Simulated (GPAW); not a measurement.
# Extrapolating the RPA correlation energy of compressed trigonal selenium to infinite response cutoff

Trigonal selenium consists of helical chains, covalently bonded within and weakly bound to one another. The RPA is attractive here because it includes the dispersion forces between chains, but its correlation energy converges slowly with the response cutoff. For a cell compressed by 4 % in volume I have runs at four cutoffs, and a fifth, higher one that I keep out of the fit. I want the limit of the series, a prediction for the fifth run, and whatever the slope can tell me about the electron density.

## Why a power of −3/2

At large momentum transfer $q$ the screening of the interaction is weak, so I keep only the second-order ring of the RPA. Two electrons scatter into plane waves $\mathbf q$ and $-\mathbf q$. I neglect their initial momenta and binding, since the kick is large, and the pair then costs $q^2$ in Hartree units. For a uniform gas of density $n$ in volume $V$, the energy lost beyond the cutoff $q_c$ is

$$
-\frac V2 n^2\int_{q>q_c}\frac{d^3q}{(2\pi)^3}\left(\frac{4\pi}{q^2}\right)^2\frac1{q^2}
=-\frac43\frac{n^2V}{q_c^3}.
$$

With $q_c^2=2E_c$, the computed energy lies above its limit by this amount:

$$
E(E_c)=E_\infty+A\,E_c^{-3/2},\qquad A=\frac43\frac{n^2V}{2^{3/2}}.
$$

In a crystal I replace $n^2$ by the cell average $\langle n^2\rangle$. Plotted against $X=10^4(E_c/\mathrm{eV})^{-3/2}$, the energy should be a straight line with intercept $E_\infty$.

| quantity | symbol | value | unit | origin |
| --- | --- | --- | --- | --- |
| response cutoff of the withheld run | $E_c^*$ | 308.3 | eV | setting of the series |
| volume of the cell | $V$ | 78.51 | Å³ | from the cell |
| next to highest fitted cutoff | $E_{c,1}$ | 246.6 | eV | setting of the series |
| highest fitted cutoff | $E_{c,2}$ | 277.4 | eV | setting of the series |
| energy there (from the table) | $E_1$ | −25.362 | eV | computed [1] |
| energy there (from the table) | $E_2$ | −25.538 | eV | computed [1] |
| valence electrons in the cell | $N_e$ | 18 | – | computed [2] |

[1] Computed: GPAW 26.7.0, EXX+RPA on PBE, plane waves, PAW.

[2] Computed: GPAW 26.7.0, DFT, PBE, plane waves, PAW.

Constants: $E_h$ = 27.211 eV; $a_B$ = 0.52918 Å.

## The line and its limit

In the fit, $u$ and $w$ are $X$ and $E$ less their means, $S_{xx}=\sum u^2$ and $S_{xy}=\sum uw$.

Fitted runs; u = X less its mean, w = E less its mean; the sums of the last two columns are S_xx and S_xy (computed: GPAW 26.7.0, EXX+RPA on PBE, plane waves, PAW):

| E_c (eV) | X | E (eV) | u | w | u² | u·w |
| --- | --- | --- | --- | --- | --- | --- |
| 185.0 | 3.9741 | −24.777 | 1.00530 | 0.4222 | 1.0106 | 0.42444 |
| 215.8 | 3.1544 | −25.120 | 0.18560 | 0.0792 | 0.0344 | 0.01470 |
| 246.6 | 2.5823 | −25.362 | −0.38650 | −0.1628 | 0.1494 | 0.06292 |
| 277.4 | 2.1644 | −25.538 | −0.80440 | −0.3388 | 0.6471 | 0.27253 |
| sum | 11.8752 | −100.797 |  |  | 1.8415 | 0.77459 |
| mean | 2.96880 | −25.1992 |  |  |  |  |

The slope and intercept are

$$
b=\frac{S_{xy}}{S_{xx}}=\frac{0.77459}{1.8415}=0.4206\ \mathrm{eV},
$$

$$
E_\infty=\bar E-b\bar X=-25.1992-0.4206\times2.96880=-26.4479\ \mathrm{eV}.
$$

The intercept lies well outside the fitted range, so it is sensitive to the slope: a slope 1 % larger lowers it by about 0.01 eV.

Residuals of the line, E less (intercept + slope × X) (arithmetic):

| X | E | line | residual |
| --- | --- | --- | --- |
| 3.9741 | −24.777 | −24.7764 | −0.0006 |
| 3.1544 | −25.120 | −25.1212 | 0.0012 |
| 2.5823 | −25.362 | −25.3618 | −0.0002 |
| 2.1644 | −25.538 | −25.5376 | −0.0004 |

The root of the sum of squared residuals over $n-2=2$ gives a scatter $s=9.9\times10^{-4}$ eV, with one more digit kept in the residuals than the table prints. The line therefore holds to about 1 meV.

## One step ahead

At the withheld cutoff,

$$
X^*=10^4\times308.3^{-3/2}=1.847,
$$

$$
E^*=E_\infty+bX^*=-26.4479+0.4206\times1.847=-25.671\ \mathrm{eV}.
$$

The standard error of this prediction is

$$
\sigma_{\rm pred}=s\sqrt{1+\frac14+\frac{(X^*-\bar X)^2}{S_{xx}}}
=9.9\times10^{-4}\sqrt{1+\frac14+0.6834}=0.0014\ \mathrm{eV}.
$$

I take it only as a guide, because the scatter of computed energies is misfit and rounding, not random error. The energy still missing at this cutoff is

$$
E^*-E_\infty=bX^*=0.4206\times1.847=0.777\ \mathrm{eV}.
$$

## A slower rival

To see how much hangs on the exponent, I put $E_{\infty,1/E}+B/E_c$ through the two highest fitted rows:

$$
B=\frac{E_1-E_2}{1/E_{c,1}-1/E_{c,2}}
=\frac{0.1760}{4.502\times10^{-4}}=390.9\ \mathrm{eV^2},
$$

$$
E^*_{1/E}=-25.538-390.9\left(\frac1{277.4}-\frac1{308.3}\right)=-25.679\ \mathrm{eV},
$$

$$
E_{\infty,1/E}=-25.538-\frac{390.9}{277.4}=-26.95\ \mathrm{eV}.
$$

The two laws differ by 0.008 eV at the withheld cutoff and by about 0.5 eV in the limit. Nearly all of this comes from the exponent and not from the choice of rows, since the four-row line passes within 0.5 meV of both points used by the rival.

## The slope as a measure of density

If the 18 valence electrons were spread evenly, then $n=N_e/V$. The volume is $V/a_B^3=78.51/0.52918^3=529.8$. The factor $E_h^{5/2}$ converts $A$ to electronvolts, and $10^{-4}$ comes from the definition of $X$:

$$
b_{\rm unif}=\frac43\frac{18^2}{529.8}\,\frac{27.211^{5/2}}{2^{3/2}}\times10^{-4}=0.111\ \mathrm{eV}.
$$

The fitted slope is 3.8 times as large. If the density alone set the slope, this ratio would be $\langle n^2\rangle/\langle n\rangle^2$, which can never be below one.

| quantity | by hand | reference | unit | hand value less reference |
| --- | --- | --- | --- | --- |
| correlation energy at the withheld cutoff, E^(−3/2) line | −25.671 | −25.668 (a) | eV | −0.0030 |
| the same, 1/E_c rival | −25.679 | −25.668 (a) | eV | −0.011 |
| slope of a uniform gas, against the fitted slope | 0.111 | 0.421 (b) | eV | −0.310 (−74 %) |
| limit, against the program's own line through the four highest cutoffs, the withheld one included | −26.4479 | −26.44 (c) | eV | −0.0079 |

(a) Full calculation of the withheld cutoff, by GPAW 26.7.0, EXX+RPA on PBE, plane waves, PAW.

(b) The fit above.

(c) Full calculation, as in [1].

## What the withheld run says

The reference is a full RPA calculation from the same series, so it tests the extrapolation in cutoff. The $E_c^{-3/2}$ line comes out 3 meV too low, about twice its standard error; the rival is 11 meV too low. Together with the straightness of the four fitted rows, this favours the exponent −3/2. Beyond the last run, the exponent rests on the derivation, which treats the response cutoff alone and not the number of bands that is raised with it.

A simple bend of one sign does not explain the 3 meV. The residuals, negative at both ends and largest on the positive side in between, suggest a curve that bends below the line at small $X$, whereas the withheld energy lies above it. My conjecture is that plane waves enter in shells. Their number grows as $q_c^3$ and the missing energy falls as $q_c^{-3}$, so a shortfall of only 0.4 % from the smooth count would raise the energy by this amount.

The program's own line, which takes in the withheld run and drops the lowest cutoff, has a limit that agrees with mine to within 0.01 eV, which is as closely as the two decimals of the reference allow. Since it uses the same law, this tests the stability of the fit and not the exponent. I therefore take −26.45 eV per cell as the limit for the fixed 3×3×4 k mesh of these runs. The two fits agree to about 0.01 eV, but they share three rows and the exponent, so this is no bound on the error.

## What it says of selenium

The slope does not settle how tightly the valence charge is gathered. A density that is constant in a fraction $f$ of the cell and zero elsewhere has $\langle n^2\rangle/\langle n\rangle^2=1/f$, so a ratio of 3.8, taken at face value, would put the electrons in about a quarter of the cell. I do not take this as a property of selenium. The withheld run tests how the energy falls with the cutoff, not whether the factor in front measures the density.

There is good reason to doubt that it does. The number of bands is raised together with the cutoff, so the slope reflects both truncations at once. Leaving out bands can only add to the missing energy, which pushes the ratio up and makes the fraction too small. The neglect of initial momenta and binding brings a further error, whose size I do not know. A sound value would need $\langle n^2\rangle$ from the computed density itself, which I have not evaluated.

For a compression curve, the choice of cutoffs matters as much as the behaviour of the charge. In this series the cutoffs scale with the cell, so that $E_c^{3/2}V$ is the same at every volume. By the law, the missing energy then goes as $\langle n^2\rangle V^2$. If the whole density scaled with the cell, it would not change at all. If the charge kept its shape around the atoms as they draw closer, $\langle n^2\rangle V$ would be fixed, and a 4 % compression would lower the missing energy by roughly 0.04 × 0.777 = 0.03 eV. With the same cutoff in eV at every volume, the two cases change places: charge of fixed shape leaves the missing energy as it is, and a density that scales with the cell raises it by roughly 0.03 eV. In each of these cases most of the missing energy cancels between volumes, but for binding as weak as that between the chains I would still extrapolate each volume separately.

Measured cost of this study's runs, whether or not they are used above (GPAW, PBE, Se, 3 atoms, cutoff 450 eV), all on 8 MPI ranks of Intel Xeon Platinum 8488C (Sapphire Rapids), shared host:

| run | k-mesh | runs | wall time |
| --- | --- | --- | --- |
| SCF | 6×6×6 | 3 | 6.9 to 8.6 s each |
| whole script | 3×3×4 | 1 | 18 min |

[Starting structures of one or more of these runs were taken from the Crystallography Open Database.]
